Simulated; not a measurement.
# Pulling apart: 3-atom Au bridge, between Au (111) faces with pyramids, part 7 of 7

Aim: conductance and force as the electrodes are drawn apart.

The experiment to be reproduced. Chains of single gold atoms pulled in an STM with a force sensor at low temperature conduct close to 1 G0 and break at 1.5 ± 0.3 nN (Rubio-Bollinger et al., Phys. Rev. Lett. (2001), arXiv:cond-mat/0105277).

DFT PBE, plane waves, PAW; relaxation of a junction, electrodes held but for their tips (the session's first sound run).

So far, conductance of the junction (G₀): step 3 (transmission between the leads, displacement 0 Å) 0.935; step 9 (displacement 0.9 Å) 0.124; step 11 (displacement 1.2 Å) 0.0483; step 13 (displacement 1.5 Å) 0.0243; step 15 (displacement 1.9 Å) 0.00927.

## 18. Transmission between the leads, box 34.3 Å, displacement 2.4 Å

This step: DFT PBE, plane waves, PAW; transmission of a junction between electrodes.

The transmission is computed for this geometry in the same way.

File input.yaml:

```yaml
crystal:
  lattice:
    - [8.8246926292, 0.0, 0.0]
    - [4.4123463146, 7.6424079975, 0.0]
    - [0.0, 0.0, 34.2693764367]
  atoms:
    - { symbol: Au, position: [0.722222222, 0.722222222, 0.0] }
    - { symbol: Au, position: [0.722222222, 0.055555556, 0.0] }
    - { symbol: Au, position: [0.722222222, 0.388888889, 0.0] }
    - { symbol: Au, position: [0.055555556, 0.722222222, 0.0] }
    - { symbol: Au, position: [0.055555556, 0.055555556, 0.0] }
    - { symbol: Au, position: [0.055555556, 0.388888889, 0.0] }
    - { symbol: Au, position: [0.388888889, 0.722222222, 0.0] }
    - { symbol: Au, position: [0.388888889, 0.055555556, 0.0] }
    - { symbol: Au, position: [0.388888889, 0.388888889, 0.0] }
    - { symbol: Au, position: [0.833333334, 0.833333333, 0.07008523] }
    - { symbol: Au, position: [0.833333333, 0.166666667, 0.07008523] }
    - { symbol: Au, position: [0.833333333, 0.5, 0.07008523] }
    - { symbol: Au, position: [0.166666667, 0.833333333, 0.07008523] }
    - { symbol: Au, position: [0.166666667, 0.166666667, 0.07008523] }
    - { symbol: Au, position: [0.166666667, 0.5, 0.07008523] }
    - { symbol: Au, position: [0.5, 0.833333333, 0.07008523] }
    - { symbol: Au, position: [0.5, 0.166666667, 0.07008523] }
    - { symbol: Au, position: [0.5, 0.5, 0.07008523] }
    - { symbol: Au, position: [0.944444444, 0.944444444, 0.140170458] }
    - { symbol: Au, position: [0.944444444, 0.277777778, 0.140170458] }
    - { symbol: Au, position: [0.944444444, 0.611111111, 0.140170458] }
    - { symbol: Au, position: [0.277777778, 0.944444444, 0.140170458] }
    - { symbol: Au, position: [0.277777778, 0.277777778, 0.140170458] }
    - { symbol: Au, position: [0.277777778, 0.611111111, 0.140170458] }
    - { symbol: Au, position: [0.611111111, 0.944444444, 0.140170458] }
    - { symbol: Au, position: [0.611111111, 0.277777778, 0.140170458] }
    - { symbol: Au, position: [0.611111111, 0.611111111, 0.140170458] }
    - { symbol: Au, position: [0.3871824028, 0.3868306018, 0.2046097644] }
    - { symbol: Au, position: [0.7239603209, 0.388540307, 0.2047531879] }
    - { symbol: Au, position: [0.3883580001, 0.7247502, 0.2046585983] }
    - { symbol: Au, position: [0.4941955996, 0.500208794, 0.2660875026] }
    - { symbol: Au, position: [0.4319040357, 0.4795540259, 0.3390367596] }
    - { symbol: Au, position: [0.5424428219, 0.4999924033, 0.4061849721] }
    - { symbol: Au, position: [0.4955598515, 0.4995637937, 0.5896515507] }
    - { symbol: Au, position: [0.4995258877, 0.4999619537, 0.6636438635] }
    - { symbol: Au, position: [0.6119819502, 0.6117937302, 0.7252215408] }
    - { symbol: Au, position: [0.2761502834, 0.6120221348, 0.7252886968] }
    - { symbol: Au, position: [0.6120894046, 0.2762114866, 0.7252616637] }
    - { symbol: Au, position: [0.388888889, 0.388888889, 0.789744312] }
    - { symbol: Au, position: [0.388888889, 0.722222222, 0.789744312] }
    - { symbol: Au, position: [0.388888889, 0.055555556, 0.789744312] }
    - { symbol: Au, position: [0.722222222, 0.388888889, 0.789744312] }
    - { symbol: Au, position: [0.722222222, 0.722222222, 0.789744312] }
    - { symbol: Au, position: [0.722222222, 0.055555556, 0.789744312] }
    - { symbol: Au, position: [0.055555556, 0.388888889, 0.789744312] }
    - { symbol: Au, position: [0.055555556, 0.722222222, 0.789744312] }
    - { symbol: Au, position: [0.055555556, 0.055555556, 0.789744312] }
    - { symbol: Au, position: [0.5, 0.5, 0.859829542] }
    - { symbol: Au, position: [0.5, 0.833333333, 0.859829542] }
    - { symbol: Au, position: [0.5, 0.166666667, 0.859829542] }
    - { symbol: Au, position: [0.833333333, 0.5, 0.859829542] }
    - { symbol: Au, position: [0.833333334, 0.833333333, 0.859829542] }
    - { symbol: Au, position: [0.833333333, 0.166666667, 0.859829542] }
    - { symbol: Au, position: [0.166666667, 0.5, 0.859829542] }
    - { symbol: Au, position: [0.166666667, 0.833333333, 0.859829542] }
    - { symbol: Au, position: [0.166666667, 0.166666667, 0.859829542] }
    - { symbol: Au, position: [0.611111111, 0.611111111, 0.929914771] }
    - { symbol: Au, position: [0.611111111, 0.944444444, 0.929914771] }
    - { symbol: Au, position: [0.611111111, 0.277777778, 0.929914771] }
    - { symbol: Au, position: [0.944444444, 0.611111111, 0.929914771] }
    - { symbol: Au, position: [0.944444444, 0.944444444, 0.929914771] }
    - { symbol: Au, position: [0.944444444, 0.277777778, 0.929914771] }
    - { symbol: Au, position: [0.277777778, 0.611111111, 0.929914771] }
    - { symbol: Au, position: [0.277777778, 0.944444444, 0.929914771] }
    - { symbol: Au, position: [0.277777778, 0.277777778, 0.929914771] }
kpoints:
  mp_grid: { grid: [4, 4, 1] }
scf:
  occupations: { method: fermi_dirac, width: 0.1 }
hamiltonian:
  xc: pbe
output:
  transmission:
    leads: [[56, 0]]
    e_range: [-0.42, 0.42]
    de: 0.035
    kmesh: [4, 4]
  write_potential: true
  write_density: true
  volumetric_format: npy
```

Run with:

```console
$ dft run input.yaml --threads 16 --pin off --max-ram 61440MiB --backend cuda --events-out ev --progress --plain --runs-dir out --max-vram 78GiB
```

Numbers of over 12 decimals in the logs are rounded to 6 here.

Log:

```text
[...]
Crystal: 65 atoms, lattice volume = 2311.192 Å³
Basis set: ecut = 420 eV, 45193 PW (Γ)
Bands: 741, of which v1, the nominal top of the filled ones, is band 618 counted from 1 (617 counted from 0)
Symmetry: 1 space group operations
[...]
k-points: 10 of 16 (time reversal used)
[...]
transmission: 500 of 500 steps passed
[...]
SCF converged after 9 iterations
[...]
--- Transmission ---
  basis      : 595 plane waves across, 50 finite elements along
  points     : 10, standing for a mesh of 4 x 4
  on the GPU : 10 of these points
[...]
filled         : 4.8 meV over the level at which it is neutral
    channels       : 7.687500e0 a spin
[...]
junction   : crystal 0 to crystal 0, -0.50 to 31.36 Å
    transmission   : 2.577447e-3 a spin
[...]
resistance     : 3.3800e0 Ω µm² beyond half of each lead's own
```

Elapsed: 2.6 min, on 1 × NVIDIA GB200 with 16 threads of Arm Neoverse V2, shared host; peak memory 9.5 GiB.

The conductance is 0.00257 G₀. The conductance is 0.28 times that of the last run that gave one. The lead's Hamiltonian steps by 40.1 meV, which the program calls too much for a lead. The largest term of the program's error estimate is 30 %, from band edges of the leads and from resonances.

## 19. Comparing the runs

Times are for 1 × NVIDIA GB200 with 16 threads of Arm Neoverse V2, shared host. Results by setting:

| no. | displacement (Å) | conductance at 300 K (G₀) | time | memory (GiB) |
| --- | --- | --- | --- | --- |
| 1 | 0 | 0.9354 | 1.9 min | 9.1 |
| 2 | 0.3 | 0.9362 | 1.9 min | 9.2 |
| 3 | 0.6 | 0.9344 | 2 min | 9.4 |
| 4 | 0.9 | 0.1244 | 2.4 min | 9.4 |
| 5 | 1.2 | 0.04835 | 2.3 min | 9.2 |
| 6 | 1.5 | 0.02432 | 2.4 min | 9.2 |
| 7 | 1.9 | 0.009274 | 2.8 min | 9.3 |
| 8 | 2.4 | 0.002574 | 2.6 min | 9.5 |

The runs together. The transmission by energy, zero at the Fermi level:

| energy (eV) | 0 | 0.3 | 0.9 | 1.2 | 1.9 | 2.4 |
| --- | --- | --- | --- | --- | --- | --- |
| -0.420 | 0.924 | 0.939 | 0.0848 | 0.0302 | 0.00543 | 0.00139 |
| -0.385 | 0.914 | 0.904 | 0.0892 | 0.0310 | 0.00559 | 0.00144 |
| -0.350 | 0.907 | 0.891 | 0.094 | 0.0320 | 0.00581 | 0.00150 |
| -0.280 | 0.899 | 0.879 | 0.102 | 0.0346 | 0.00633 | 0.00166 |
| -0.245 | 0.900 | 0.879 | 0.106 | 0.0361 | 0.00665 | 0.00175 |
| -0.210 | 0.903 | 0.885 | 0.111 | 0.0381 | 0.00706 | 0.00187 |
| -0.175 | 0.907 | 0.890 | 0.114 | 0.0398 | 0.00742 | 0.00198 |
| -0.140 | 0.913 | 0.899 | 0.117 | 0.0414 | 0.00776 | 0.00209 |
| -0.070 | 0.928 | 0.922 | 0.122 | 0.0454 | 0.00861 | 0.00235 |
| -0.035 | 0.936 | 0.934 | 0.124 | 0.0472 | 0.00900 | 0.00248 |
| 0.000 | 0.940 | 0.943 | 0.125 | 0.0485 | 0.00929 | 0.00258 |
| 0.035 | 0.941 | 0.945 | 0.125 | 0.0498 | 0.00959 | 0.00268 |
| 0.070 | 0.907 | 0.922 | 0.123 | 0.0534 | 0.0103 | 0.00293 |
| 0.140 | 0.882 | 0.881 | 0.115 | 0.0489 | 0.00947 | 0.00272 |
| 0.175 | 0.827 | 0.826 | 0.113 | 0.0473 | 0.00932 | 0.00269 |
| 0.210 | 0.681 | 0.680 | 0.0963 | 0.0398 | 0.00790 | 0.00228 |
| 0.245 | 0.737 | 0.756 | 0.103 | 0.0439 | 0.00876 | 0.00255 |
| 0.280 | 0.841 | 0.889 | 0.112 | 0.0479 | 0.00962 | 0.00282 |
| 0.350 | 0.965 | 0.936 | 0.134 | 0.0575 | 0.0117 | 0.00346 |
| 0.385 | 0.931 | 0.880 | 0.143 | 0.0610 | 0.0125 | 0.00373 |
| 0.420 | 0.886 | 0.836 | 0.147 | 0.0630 | 0.0130 | 0.00390 |

## 20. What came out

```json
{
 "conductance at 0 Å": "0.935 G₀",
 "conductance at 0.3 Å": "0.936 G₀",
 "conductance at 0.6 Å": "0.934 G₀",
 "conductance at 0.9 Å": "0.124 G₀",
 "conductance at 1.2 Å": "0.0483 G₀",
 "conductance at 1.5 Å": "0.0243 G₀",
 "conductance at 1.9 Å": "0.00927 G₀",
 "conductance at 2.4 Å": "0.00257 G₀",
 "largest mean force between two steps, from the relaxed energies": "1.58 nN",
 "largest force, measured": "1.5 ± 0.3 nN (Rubio-Bollinger et al., Phys. Rev. Lett. (2001), arXiv:cond-mat/0105277)"
}
```

What this shows: The computed largest force of 1.6 nN stands against 1.5 ± 0.3 nN measured, within the range given. Along the trace the conductance goes from 0.935 G₀ to 0.00257 G₀. The mean force, from the relaxations' energies at zero smearing, peaks at 1.58 nN between 0.3 and 0.6 Å and falls to 0.01 nN by the last step, so the contact gives way after its peak and the current then tunnels. From the first step to the last, the distance that grows most is that between two atoms of the bridge, along the axis, from 2.70 to 6.29 Å. Only 11 atoms are free. On the relaxations' thin mesh such forces are good to some tenths of a nN. Each step is relaxed from the one before without thermal motion; a real trace also samples thermal rearrangements. Transport is coherent and elastic here: the atoms are frozen, so scattering by vibrations plays no part. The free region is short: held atoms still bear up to 0.6 eV/Å after a relaxation. Spin-orbit coupling is left out, which matters for the bands of heavy atoms. In 8 runs the program finds the step of the lead's Hamiltonian too large, so longer leads may change the transmission. One term of the program's error estimate for a conductance, of a junction or of the perfect wire, reaches 105 % in this session. A cell with an odd number of electrons ran without spin; a level of the scatterer near the Fermi level could split if spin were allowed.

[Logs are printed without paths, hosts, clocks, repeated set-up lines and the standing remarks that a program may print on its own settings, such as how far it seeks lower states.]

[Hosts, paths, dates, database ids (printed as entryN), source tags and the programs' standing remarks are cut or masked in the printed files.]
